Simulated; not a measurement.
Entries from a set of simulations; values are calculated unless marked as measured.

### Be2B (Fm-3m): from the cell to its phonons

The structure is cubic, space group Fm-3m (No. 225). The conventional cell has a = 4.553 Å, b = 4.553 Å, c = 4.553 Å, α = 90.00°, β = 90.00°, γ = 90.00°. Be has 4 B at 1.97 Å nearest. B has 8 Be at 1.97 Å nearest. Farther neighbours are not listed.

```yaml
method: DFT PBEsol, scalar-relativistic, plane waves, PAW; PAW set soft_1
program: unnamed code
settings_of_one_run: cutoff 420 eV, 16×16×16 k-mesh, 4×4×4 q-mesh, Methfessel-Paxton occupations, smearing width 0.2 eV, PAW set soft 1
cost: 6 runs, 2 min in all on 4 threads of AMD EPYC 7R13 (Zen 3), shared host (the runs of this entry)
notes: With no gap, or one that is small against the smearing, the frequencies hang on the k mesh and the smearing, most of all near Kohn anomalies. The phonon runs are without spin polarisation, although the cell has an odd electron count. The PAW files were made for PBE and serve the other functionals too. These are harmonic frequencies at zero temperature: anharmonic shifts, linewidths and thermal expansion are left out.
space_group_after_relaxation_within_0p01_a: Fm-3m
volume_per_atom: 7.86 Å³
electronic_character: no gap on this mesh
highest_optical_mode_at_the_zone_centre_no_lo_to_term: 704 cm⁻¹
lowest_optical_zone_centre_mode: 512 cm⁻¹
lowest_mode_on_the_q_mesh_acoustic_modes_at_gamma_apart: 221 cm⁻¹
highest_frequency_on_the_path_or_at_a_solved_wavevector: 721 cm⁻¹
zero_point_energy_per_atom: 96.9 meV
heat_capacity_at_300_k: 15.2 J/(mol atoms K)
vibrational_entropy_at_300_k: 8.88 J/(mol atoms K)
debye_temperature_second_moment: 1000 K
imaginary_modes_on_the_4x4x4_q_mesh: none
```

The structure is a minimum as far as tested: no mode is imaginary at the 8 irreducible wavevectors of the 4×4×4 mesh, and the softest away from the acoustic zeros lies at 221 cm⁻¹. The optical modes at Γ span 512 to 704 cm⁻¹.

[Logs are printed without paths, hosts, clocks, repeated set-up lines and the standing remarks that a program may print on its own settings, such as how far it seeks lower states.]

[Hosts, paths, dates, database ids (printed as entryN), source tags and the programs' standing remarks are cut or masked in the printed files.]
